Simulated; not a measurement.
# V_K in K2TiF6 (P-3m1): charge-transition levels and formation energies, part 2 of 2

Aim: at which Fermi levels does V_K in K2TiF6 (P-3m1) change its charge? The model is a cell of 54 host atoms with 1 K taken out.

Place-levels on PBEsol runs: charge-transition levels and formation energies with image-charge correction and potential alignment at the atomic sites.

So far. Step 3 (Placing the levels, PBEsol): Under PBEsol the gap is 5.01 eV, (+1/0) 0.00 (with band filling), (0/−1) 0.17 eV.

### Step 3. Placing the levels, PBEsol (continued)

Levels between the charges placed, in eV above the valence top:

|  | gap (eV) | (+1/0) | (0/−1) |
| --- | --- | --- | --- |
| PBEsol | 5.01 | 0.00 | 0.17 |

Corrections by state:

| charge | moment (μB) | image terms and alignment (eV) | band filling (eV) | ε used | over the lowest of its charge, as the program ranks them, band filling apart (eV) |
| --- | --- | --- | --- | --- | --- |
| +1 | 2.0 | -0.394 | -0.074 | principal values (9.46, 9.46, 10.69) | 0.000 |
| 0 | 1.0 | 0.000 | - | - | 0.000 |
| −1 | 0.0 | 0.539 | - | principal values (9.46, 9.46, 10.69) | 0.000 |
| +1 | 0.0 | -0.394 | - | principal values (9.46, 9.46, 10.69) | 0.050 |

The charged structures listed were also run neutral, and place-levels reads from each pair, by the potential or the spins, how wide the charge is by which they differ; that can be the carrier of either run.

| charge | rms radius (Å) | spread where it is widest against the cell (Å) | wide from (Å) | reading |
| --- | --- | --- | --- | --- |
| +1 | 6.2 | 3.56 | 1.48 | wide |
| −1 | 6.0 | 3.52 | 1.48 | wide |

The neutral runs of these pairs need not share the spin of the lowest neutral state, and very wide values only mean spread over the cell.

From the program's caveats on the states, each cut to its opening words:

- charge +1 (2 μB), +1: it parts from the run at its places by a charge that spreads by about 3.6 Å along one vector (1.5 Å or more is wide), by its potential at epsilon [2.35, 2.35, [...]
- charge +1 (2 μB): a band-filling correction moves a carrier to the host's band edge, which changes its energy by -0.074 eV
- charge +1 (2 μB): its displacements don't fall off away from the defect: farther atoms stand 0.068 Å off the host's places
- charge 0 (1 μB): its displacements don't fall off away from the defect: farther atoms stand 0.065 Å off the host's places
- charge −1: it parts from the run at its places by a charge that spreads by about 3.5 Å along one vector (1.5 Å or more is wide), by its potential at epsilon [2.35, 2.35, [...]
- charge −1: its displacements don't fall off away from the defect: farther atoms stand 0.063 Å off the host's places
- charge +1: its displacements don't fall off away from the defect: farther atoms stand 0.066 Å off the host's places

Chemical potentials of the elements' reference phases, run alike. Formation energy by charge state (elemental references; gap 5.01 eV):

| charge | at valence top (eV) | at conduction bottom (eV) | correction included (eV) |
| --- | --- | --- | --- |
| +1 | 6.99 | 12.00 | -0.47 |
| 0 | 6.99 | 6.99 | 0.00 |
| −1 | 7.16 | 2.15 | 0.54 |

| Fermi level (eV) | lowest formation energy (eV) |
| --- | --- |
| 0.00 | 6.99 |
| 0.45 | 6.71 |
| 0.91 | 6.25 |
| 1.36 | 5.80 |
| 1.82 | 5.34 |
| 2.27 | 4.89 |
| 2.73 | 4.43 |
| 3.19 | 3.97 |
| 3.64 | 3.52 |
| 4.10 | 3.06 |
| 4.55 | 2.61 |
| 5.01 | 2.15 |

### Step 4. Placing the levels, r2SCAN

r2SCAN on the same structure is run to see how far the result rests on the functional, though not on the errors that semilocal functionals share; the sampling changes too, to one point at (¼, ¼, ¼), so differences hold both changes.

qm1.r2scan/input.yaml

```yaml
crystal:
  checkpoint: "../qm1.relax.run"
  host: checkpoint
total_charge: -1
basis:
  ecutwfc: 500
  xc_grid: 2
hamiltonian:
  xc: r2scan
kpoints:
  mp_grid: { grid: [1, 1, 1], shift: [0.25, 0.25, 0.25] }
scf:
  occupations: { method: fermi_dirac, width: 0.01 }
  max_iter: 100
output:
  forces: true
  eigenvalues: true
  charged_corrections:
    epsilon: [2.35, 2.35, 2.3]
    static_epsilon: [9.46, 9.46, 10.69]
    defect_position: [0.666667, 0.666667, 0.650094]
checkpoint:
  write: "../qm1.r2scan.run"
  compress: false
  write_wavefunctions: false
  write_every: 100000
```

It took 44 s on 4 threads of Arm Neoverse N1, shared host; peak memory 1.9 GiB; 2.8 min of CPU time.

levels.r2scan.yaml

```yaml
host:
  run: host.r2scan.run
  levels_from: { run: edges.r2scan.run }
states: [qm1.r2scan.run, q0_M1.r2scan.run, qp1.r2scan.run, qp1_M2.r2scan.run]
geometry_from:
  qm1.r2scan.run: qm1.relax.run
  q0_M1.r2scan.run: q0_M1.relax_smeared.run
  qp1.r2scan.run: qp1.relax_smeared.run
  qp1_M2.r2scan.run: qp1_M2.relax.run
  host.r2scan.run: host.relax.run
chemical_potentials:
  K:
    energy: -1542.480493
    dataset: <sha256 of the dataset>
```

On the command line:

```bash
dft place-levels levels.r2scan.yaml -- --threads 4 --pin off --max-ram 7536MiB
```

Numbers of over 12 decimals in the logs are rounded to 6 here.

The program printed:

```text
[...]
(0/-1) 0.195 eV above the valence edge, 5.298 eV under the conduction edge
formation energy of charge +1: +7.822 eV with the Fermi level at the valence edge
formation energy of charge 0: +7.822 eV with the Fermi level at the valence edge
formation energy of charge -1: +8.017 eV with the Fermi level at the valence edge
  edges by r2scan of host.levels_from (edges.r2scan.run), its mesh sampled to repeats of 27.81 Å (the valence edge +0.006 eV and the conduction edge -0.029 eV from those of the host's own run), gap 5.492 eV; the host is sampled to repeats of 13.56 Å
[... the lines on each state left out ...]
```

The job ended after 0.38 s (4 threads).

Under r2SCAN the gap is 5.49 eV, (+1/0) 0.00 (with band filling), (0/−1) 0.19 eV; the stage before (PBEsol, at other k-points) gave a gap of 5.01 eV and levels within 0.03 eV of these.

### Step 5. A changed set-up

In this try the input is made faulty on purpose, to show what that does.

A choice is tested by changing it alone.

levels.try0.yaml is levels.point.yaml with these lines changed:

```diff
-static_epsilon: [9.46, 9.46, 10.69]
+static_epsilon: [2.35, 2.35, 2.3]
```

On the command line:

```bash
dft place-levels levels.try0.yaml -- --threads 4 --pin off --max-ram 7536MiB
```

The program printed:

```text
[...]
(0/-1) 0.624 eV above the valence edge, 4.382 eV under the conduction edge
formation energy of charge +1: +6.994 eV with the Fermi level at the valence edge
formation energy of charge 0: +6.994 eV with the Fermi level at the valence edge
formation energy of charge -1: +7.618 eV with the Fermi level at the valence edge
vertical -1 to 0: no energy, since no alignment is typed
vertical +1 to 0: no energy, since no alignment is typed
vertical +1 to 0: no energy, since no alignment is typed
[...]
[... the lines on each state left out ...]
```

Wall time 0.65 s (4 threads of Arm Neoverse N1, shared host).

The change: the electronic dielectric constant for relaxed ions.

Levels in eV above the valence top; the changed ones are not the defect's:

|  | gap (eV) | (+1/0) | (0/−1) |
| --- | --- | --- | --- |
| changed | 5.01 | 0.00 | 0.62 |
| as set up | 5.01 | 0.00 | 0.17 |

The largest shift is 0.46 eV, band-filling terms included.

### Step 6. The ladder

Levels between neighbouring charges, in eV above each run's own valence top:

|  | gap (eV) | (+1/0) | (0/−1) | CPU time a state at this stage (restarts are quicker than cold starts) |
| --- | --- | --- | --- | --- |
| PBEsol, 2×2×2 shifted mesh | 5.01 | 0.00 | 0.17 | 17 min |
| r2SCAN on PBEsol structures, (¼, ¼, ¼) | 5.49 | 0.00 | 0.19 | 10 min |

### Step 7. Results

```json
{"gap of the host": "5.01 eV (PBEsol)", "level (plus 1/0)": "0.00 eV above the valence top (-0.07 eV above the valence top without the band-filling term)", "level (0/minus 1)": "0.17 eV above the valence top", "lowest of the charges placed, just above the valence top (0.02 eV)": "0", "lowest of the charges placed, just below the conduction bottom (0.02 eV)": "−1", "lowest formation energy at mid-gap of the charges run, elemental references": "4.66 eV"}
```

What this shows: Of the charges placed (−1, 0 and +1), the lowest changes at 0.17 eV (0/−1) above the valence top, in a gap of 5.01 eV. (0/−1) lies nearer to a band edge than the share of the finite-size correction in it (0.54 eV), and that correction holds for a localised charge alone. Charges below −1 were not placed, so these runs say nothing of levels that involve them. States placed: +1 at 2 μB and 0 μB; 0 at 1 μB; −1 at 0 μB. Other spin states or structures, where not listed, weren't placed. The program finds carriers beyond a band edge of the host and adds a band-filling term at charge +1 (-0.07 eV); steps to such a charge show no bound level, and a defect level inside a band would be read the same way. Limits: PBEsol makes the gap too small and tends to spread out bound carriers; where a gas molecule sets a chemical potential or the host's formation energy, its binding is uncorrected.

[Logs are printed without paths, hosts, clocks, repeated set-up lines and the standing remarks that a program may print on its own settings, such as how far it seeks lower states.]

[Hosts, paths, dates, database ids (printed as entryN), source tags and the programs' standing remarks are cut or masked in the printed files.]

[Where a table of states has a column of steps, it counts the stored structures, which are thinned; the runs took as many ionic steps or more.]

[A defect's name tells the site on which it was built; relaxed atoms can leave that site.]

[For some hosts the program warned that the k-mesh of the response run may be too coarse for force constants and the static dielectric constant; such warnings are not shown here.]
